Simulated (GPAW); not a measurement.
RbCl (Fm-3m), treated twice.

The database entry behind the starting cell differs from later determinations by our own check (about 0.5 % short), so it need not match the best structure at ambient conditions.

The structure is cubic, space group Fm-3m (No. 225). The conventional cell has a = 6.548 Å, b = 6.548 Å, c = 6.548 Å, α = 90.00°, β = 90.00°, γ = 90.00°. Nearest to Rb lie 6 Cl at 3.27 Å. Cl has 6 Rb at 3.27 Å nearest. Farther neighbours and most contacts between anions are not listed.

```cif
data_structure
_symmetry_space_group_name_H-M 'P 1'
_symmetry_Int_Tables_number 1
_cell_length_a 4.6301
_cell_length_b 4.6301
_cell_length_c 4.6301
_cell_angle_alpha 60.000
_cell_angle_beta 60.000
_cell_angle_gamma 60.000
_cell_volume 70.19
loop_
_atom_site_label
_atom_site_type_symbol
_atom_site_fract_x
_atom_site_fract_y
_atom_site_fract_z
_atom_site_occupancy
Rb1 Rb 0.00000 0.00000 0.00000 1
Cl2 Cl 0.50000 0.50000 0.50000 1
```

The cell and positions come from the Crystallography Open Database and are kept as given unless a step says otherwise.

The first (GPAW, G0W0 on PBE, PAW, 4×4×4 mesh, 159 bands, screening to 100 eV, Godby-Needs plasmon pole) moved the gap on the mesh from 5.05 eV to 7.59 eV.

**Question.** What gap does the second give (GPAW, G0W0 with rALDA vertex on PBE, PAW, 4×4×4 mesh, 74 bands, screening to 60 eV, Godby-Needs plasmon pole)?

7.63 eV, that is +0.04 eV from the first. 

These stock PAW sets were not made for GW.

In the G0W0 with rALDA vertex run levels were corrected at 1 k point alone, so a gap called «on the mesh» is the least over those, and an edge elsewhere would be missed.

Wall times in the study that this comes from, which may hold more runs than are used here (GPAW, PBE, RbCl, 2 atoms, k-mesh 4×4×4, cutoff 450 eV), all on 4 MPI ranks of Arm Neoverse V1, shared host:

| run | bands | screening cutoff | frequencies | wall time |
| --- | --- | --- | --- | --- |
| states at fixed density | 169 | – | – | 12 s |
| GW | 159 | 100 eV | plasmon pole | 2.3 min |
| GW | 74 | 60 eV | plasmon pole | 36 s |

Each time is that of one step. Some steps read the files of earlier runs, which need not all be listed here.

[Paths, hosts, dates, memory and timing lines, banners, echoed tables and standing remarks are left out of the program output.]

[Logs are printed without paths, hosts, clocks, repeated set-up lines and the standing remarks that a program may print on its own settings, such as how far it seeks lower states.]

[Runs of the session that timed out or met a known fault of the program may be left out.]

[Hosts, paths, dates, database ids (printed as entryN), source tags and the programs' standing remarks are cut or masked in the printed files.]
